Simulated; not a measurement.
# Angle-resolved view of monolayer T-HfTe2, part 2 of 2

Wanted: the bands by layer, the work function or ionisation potential, and valence spectra of monolayer T-HfTe2. Spin–orbit coupling is left out of the bands unless a step names it.

What experiments report for this system:
- Band energy, lower Te 5p valence band against Fermi level: -0.57 eV (ARPES; single layer grown by MBE on HOPG; 10 K; Measured in the low-temperature CDW state, relative to the Fermi level rather than the valence band top; passing remark). “Observation of possible excitonic charge density waves and metal-insulator transitions in atomically thin semimetals”, 2024, arxiv:2401.13886.

DFT, LDA, plane-wave PAW, default files, scalar-relativistic.

So far, work function, upper face (eV): step 3 (relaxation) 4.96.

## (4) Bands by layer (continued)

This run's widths, added to any smearing of the DOS itself: Gaussian 0.6 eV, Lorentzian 0.05 eV plus 0.08 an eV of depth. The intensity by binding energy, zero at the Fermi level; values in % of the maximum within 13 eV:

```
binding energy (eV)  21.2 eV  100 eV  1486.7 eV  2984.3 eV  5414.7 eV
                 -1     1.20   0.253      0.266      0.412      0.751
                  0     16.4    1.21       1.23       2.92       6.42
                  1     53.8    2.52       3.69       9.70       23.2
                  2     99.7    5.38       6.61       17.4       41.0
                  3     67.4    3.79       4.65       12.0       28.1
                  4     53.9    3.14       4.11       10.6       25.7
                  5     21.2    1.80       2.08       4.75       11.0
                  6     3.29    1.04       1.06       1.54       2.74
                  7     1.28    1.30       1.27       1.57       2.40
                  8    0.925    1.95       1.87       2.26       3.41
                  9     1.16    3.42       3.21       4.05       6.65
                 10     3.91    8.44       7.45       11.3       23.3
                 11     7.66    21.8       19.8       27.7       53.0
                 12        -    76.4       76.0       77.6       82.8
                 13        -    58.9       59.0       58.8       58.0
                 14        -    12.9       12.9       13.0       13.3
```

Maxima picked by a test of local sharpness, so broad peaks and shoulders can be missing; peaks within 0.45 eV of a curve's cut are left out. Valence peaks, by row:

```
photon energy (eV)  binding energy (eV)  height (% of the maximum within 13 eV)  main shell  its share (%)
              21.2                  3.7                                   59.29       Te 5p          71.21
              21.2                 1.95                                     100       Te 5p          62.54
               100                 12.4                                     100       Hf 4f          98.64
               100                 2.05                                   5.391       Hf 5d          59.33
              1487                 12.4                                     100       Hf 4f          99.11
              1487                 1.95                                   6.625       Te 5p          59.74
              2984                 12.4                                     100       Hf 4f          97.14
              2984                  3.8                                   11.24       Te 5p           67.2
              2984                 1.95                                   17.48       Te 5p          63.79
              5415                 12.4                                     100       Hf 4f          90.79
              5415                  3.8                                   27.02       Te 5p          70.11
              5415                 1.95                                   41.07       Te 5p          68.09
```

From the Fermi level. The planar mean, electrostatic potential by z:

```
z (Å)  planar mean, electrostatic potential (eV)
  0.0                                       4.96
  0.5                                       4.96
  1.0                                       4.96
  1.5                                       4.96
  2.0                                       4.96
  2.5                                       4.96
  3.0                                       4.96
  3.5                                       4.96
  4.0                                       4.95
  4.5                                       4.95
  5.0                                       4.91
  5.5                                       4.73
  6.0                                       4.01
  6.5                                      0.914
  7.0                                      -1.53
  7.5                                      0.760
  8.0                                      -3.77
  8.5                                      -5.25
  9.0                                      -8.88
  9.5                                      -8.77
 10.0                                      -5.13
 10.5                                      -3.64
 11.0                                      0.798
 11.5                                      -1.66
 12.0                                       1.13
 12.5                                       4.06
 13.0                                       4.75
 13.5                                       4.91
 14.0                                       4.95
 14.5                                       4.96
 15.0                                       4.96
 15.5                                       4.96
 16.0                                       4.96
 16.5                                       4.96
 17.0                                       4.96
 17.5                                       4.96
 18.0                                       4.96
```

Shapes are the site's partial DOS without matrix elements, which overweights lines from ligand s bands. The intensity, Hf L-beta5 by emission energy less the core level's binding energy, zero at the Fermi level; read off at these points:

emission energy less the core level's binding energy (eV), intensity, Hf L-beta5 (% of the unpolarised maximum) and a bar from the least value:
```
   -14.00       11.4 
   -13.50       13.0 #
   -13.00       14.9 #
   -12.50       17.0 ##
   -12.00       19.2 ###
   -11.50       21.3 ###
   -11.00       23.0 ####
   -10.50       24.2 ####
   -10.00       24.8 #####
    -9.50       25.3 #####
    -9.00       25.9 #####
    -8.50       27.0 #####
    -8.00       28.9 ######
    -7.50       31.7 #######
    -7.00       35.6 ########
    -6.50       40.8 ##########
    -6.00       47.4 ############
    -5.50       55.2 ###############
    -5.00       64.1 ##################
    -4.50       73.5 #####################
    -4.00       82.8 ########################
    -3.50       91.0 ###########################
    -3.00       97.1 #############################
    -2.50       99.9 ##############################
    -2.42      100.0 ##############################
    -2.00       98.7 ##############################
    -1.50       93.4 ############################
    -1.00       85.0 #########################
    -0.50       74.9 ######################
     0.00       64.4 ##################
     0.50       54.3 ###############
     1.00       45.3 ###########
```

Sums over each group's atoms; left-over states aren't shared out by site. Site centres, by row:

```
  group  element  shell  occupied states  centre of occupied part (eV)  centre up to the window's top (eV)
layer 1       Te     5s            1.783                        -10.22                              -9.546
layer 1       Te     5p            4.207                        -2.658                               -1.36
layer 1       Te     4d         0.002551                         -3.22                             0.01902
layer 2       Hf     6s           0.6506                         -7.33                              -2.242
layer 2       Hf     5d            3.126                        -3.454                              0.4883
layer 2       Hf     4f               14                        -12.41                              -12.41
layer 3       Te     5s            1.783                        -10.22                              -9.546
layer 3       Te     5p            4.207                        -2.658                               -1.36
layer 3       Te     4d         0.002551                         -3.22                             0.01902
```

Broadened DOS, unweighted empty DOS against E, zero at the Fermi level; read off at these points:

```
E (eV)  broadened DOS, unweighted empty DOS (states/eV/cell)
 -0.93                                                1.1e-4
 -0.82                                                4.4e-4
 -0.62                                               0.00495
 -0.53                                                0.0136
 -0.33                                                0.0702
 -0.23                                                 0.135
 -0.12                                                 0.235
 -0.03                                                 0.372
  0.07                                                 0.545
  0.17                                                 0.741
  0.38                                                  1.13
  0.47                                                  1.28
  0.57                                                  1.41
  0.78                                                  1.57
  0.88                                                  1.59
  1.07                                                  1.50
  1.18                                                  1.42
  1.27                                                  1.37
  1.48                                                  1.50
  1.57                                                  1.66
  1.77                                                  1.99
  1.88                                                  2.09
  2.08                                                  2.14
  2.17                                                  2.14
  2.27                                                  2.14
  2.48                                                  2.22
  2.58                                                  2.31
  2.77                                                  2.57
  2.88                                                  2.65
  2.98                                                  2.66
  3.17                                                  2.53
  3.27                                                  2.49
  3.48                                                  2.60
  3.58                                                  2.69
  3.67                                                  2.73
  3.88                                                  2.59
  3.98                                                  2.51
  4.17                                                  2.57
  4.28                                                  2.73
```

Recipe: projected DOS times atomic cross section and asymmetry factor (linear light, 0° from the polarisation), occupied states only, Fermi edge at 77 K, a Lorentzian width of 0.05 eV growing by 0.08 eV per eV of binding energy, and a resolution of 0.6 eV. Each atom is damped by exp[−depth/(λ cos θ)], θ = 60° from the normal, λ from the universal curve. Curves are cut 10 eV under the photon energy, above any shell that the free atom's threshold puts out of reach, or at the lower edge of the window: 11.2 eV at 21.2 eV, 14.4 eV at 100 eV, 14.4 eV at 1486.7 eV, 14.4 eV at 2984.3 eV and 14.4 eV at 5414.7 eV. A star in tables and legends marks shells that hold the states left over by the projection (0.5 % of the filled ones), a stand-in for orbitals that the files don't project on. Matrix elements of the solid and inelastic losses aren't modelled, nor non-dipole terms, which matter above 3 keV.

How the area divides among the shells (%):

```
shell  21.2 eV  100 eV  1486.7 eV  2984.3 eV  5414.7 eV
Te 5s      0.3     6.1        3.8       10.0       22.5
Te 5p     63.5     2.2        6.0       13.9       23.7
Hf 5d     36.0     4.6        3.1        6.2        8.2
Hf 4f      0.0    86.8       86.9       69.3       44.2
```

Cross sections used, in Mb an electron:

```
shell  21.2 eV  100 eV  1486.7 eV  2984.3 eV  5414.7 eV
Te 5s    0.034   0.042     8.4e-4     2.4e-4     7.4e-5
Te 5p      1.4   0.020     6.2e-4     1.5e-4     3.9e-5
Hf 5d      4.4   0.045     1.0e-3     2.1e-4     4.1e-5
Hf 4f        -    0.39     0.0073     6.3e-4     6.2e-5
```

Regions along c: top from 10.5 to 15.0 Å, middle from 8.4 to 10.1 Å.

States with weight above 0.08 nearest the zero at K of the zone, within the window kept, -5.3 to 1.3 eV (levels that the program groups as degenerate share a row):

```
E (eV)  weight, total  weight, top  weight, middle
 -4.33           1.00         0.30            0.17
 -3.83           2.00         0.56            0.50
 -2.63           1.00         0.39            0.07
 -2.21           2.00         0.52            0.76
```

States with weight above 0.08 nearest the zero at Γ of the zone, within the window kept, -5.3 to 1.3 eV (levels that the program groups as degenerate share a row):

```
E (eV)  weight, total  weight, top  weight, middle
 -4.79           1.00         0.24            0.46
 -1.78           2.00         0.32            1.02
 -1.62           1.00         0.31            0.20
  0.88           2.00         0.74            0.17
  0.90           1.00         0.20            0.38
  1.13           2.00         0.12            1.40
```

States with weight above 0.08 nearest the zero at M of the zone, within the window kept, -5.3 to 1.3 eV (levels that the program groups as degenerate share a row):

```
E (eV)  weight, total  weight, top  weight, middle
 -5.30           1.00         0.28            0.24
 -3.91           1.00         0.35            0.14
 -2.75           1.00         0.24            0.42
 -2.07           1.00         0.24            0.30
 -1.81           1.00         0.29            0.31
 -0.70           1.00         0.34            0.14
 -0.12           1.00         0.16            0.48
```

The largest force component on a free atom is 0.111 eV/Å. The relaxation held a dispersion term that this run leaves out, so the two needn't agree; the term doesn't enter the levels. At the Fermi level the DOS is 0.84 states/eV a cell, and on the broadened curves Hf 5d holds 61 % of the total there.

## (5) Summary of results

* work function: 4.96 eV

What this shows: The Fermi level of monolayer T-HfTe2 lies 4.96 eV below the vacuum. At 21.2 eV the valence spectrum has its highest listed peaks within 10.8 eV at 1.9 eV (Te 5p) and 3.7 eV (Te 5p). At 1486.7 eV the valence spectrum has its highest listed peak within 13 eV at 12.4 eV (Hf 4f). The shell named is the one with most of the intensity, cross sections included, not always the one with most states there. In the main run, from 1486.7 eV towards hard X-rays the Te 5s share grows by 19 points, as its cross section falls more slowly with photon energy than those of the shells it gains on. No difference from the measured values is worked out, since they weren't matched one to one with these outputs. Semilocal functionals put filled localised shells such as Hf 4f too near the top of the filled states. Small or evenly spaced maxima in the DOS and spectra can be ripples of the k-mesh. Spin–orbit coupling is left out, which matters for the heavy atoms here.

The run (SCF, states at listed k-points, fields at the nuclei and DOS, LDA, HfTe2, 3 atoms, k-mesh 12×12×1, cutoff 420 eV) took 12 s on 2 threads of Arm Neoverse V2, shared host.

[Logs are printed without paths, hosts, clocks, repeated set-up lines and the standing remarks that a program may print on its own settings, such as how far it seeks lower states.]

[Hosts, paths, dates, database ids (printed as entryN), source tags and the programs' standing remarks are cut or masked in the printed files.]

[Maps of the electrostatic potential energy from the program leave out the sawtooth potential of an applied field or a dipole correction, so their vacuum need not be flat; work functions include it.]
